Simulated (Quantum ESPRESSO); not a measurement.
### Bands by layer and vacuum level of monolayer T-SnSe2, strain +1 %

The cell holds 3 atoms: 2 Se and 1 Sn. Its edges and angles: a = 3.849 Å, b = 3.849 Å, c = 18.056 Å, α = 90.0°, β = 90.0°, γ = 120.0°. It derives from SnSe2. How the cell was made: sheets cut from a layered crystal; 1 sheet; biaxial strain (%): 1.; then relaxed. Regions: L1, 1 atom (1 Se); L2, 1 atom (1 Sn); L3, 1 atom (1 Se). Vacuum lies along c.

```xyz
3
Lattice="3.8491 0.0000 0.0000 -1.9246 3.3334 0.0000 0.0000 0.0000 18.0557" Properties=species:S:1:pos:R:3
Se    0.0000    2.2223   10.5937
Sn    0.0000    0.0000    9.0279
Se    1.9246    1.1111    7.4620
```

| Item | Value |
| --- | --- |
| method | DFT, PBEsol, plane waves, ultrasoft GBRV pseudopotentials, scalar-relativistic |
| program | Quantum ESPRESSO 7.5 |
| settings of one run | cutoff 544.2 eV, 12×12×1 k-mesh, fd occupations, smearing width 0.02 eV, gbrv-pbesol-1.5, 21 bands, spectral half width 0.2 eV, supercell matrix ([1, 0, 0], [0, 1, 0], [0, 0, 1]), weights of the smooth orbitals' plane-wave coefficients, renormalised |
| notes | Spin–orbit coupling is left out, which matters for the heavy atoms here. The affinity uses the Kohn–Sham gap, which is too small, so the true affinity is lower and the true ionisation potential usually higher. |
| ionisation potential | 6.11 eV |
| electron affinity (Kohn–Sham) | 5.31 eV |

The valence top of monolayer T-SnSe2, strain +1 % lies 6.11 eV below the vacuum and the lowest empty level 5.31 eV. The gap on the path is indirect, from a point between Γ and M to M.

Measured cost of this study's runs, whether or not they are used above (SnSe2, 3 atoms, cutoff 544.2 eV), on shared hosts:

| program | run | level | k-mesh | hardware | wall time |
| --- | --- | --- | --- | --- | --- |
| Quantum ESPRESSO's pw.x | SCF | PBEsol | 12×12×6 | 4 MPI ranks of Arm Neoverse V2 | 22 s |
| Quantum ESPRESSO's projwfc.x | projections | PBEsol | 12×12×6 | 4 MPI ranks of Arm Neoverse V2 | 1.3 s |
| Quantum ESPRESSO's pw.x | relaxation of atoms | PBEsol+D3(BJ) | 6×6×1 | 4 MPI ranks of Arm Neoverse V2 | 50 s |
| Quantum ESPRESSO's pw.x | SCF | PBEsol | 12×12×1 | 4 MPI ranks of Arm Neoverse V2 | 25 s |
| Quantum ESPRESSO's pp.x and average.x | post-processing | PBEsol | 12×12×1 | 1 thread of Arm Neoverse V2 | 1.9 s |
| Quantum ESPRESSO's pw.x | bands at fixed density | PBEsol | – | 4 MPI ranks of Arm Neoverse V2 | 44 s |

Each time is that of one step. Some steps read the files of earlier runs, which need not all be listed here.

[Logs are printed without paths, hosts, clocks, repeated set-up lines and the standing remarks that a program may print on its own settings, such as how far it seeks lower states.]

[Hosts, paths, dates, database ids (printed as entryN), source tags and the programs' standing remarks are cut or masked in the printed files.]

[Maps of the electrostatic potential energy from the unnamed code leave out the sawtooth potential of an applied field or a dipole correction, so their vacuum need not be flat; work functions include it.]
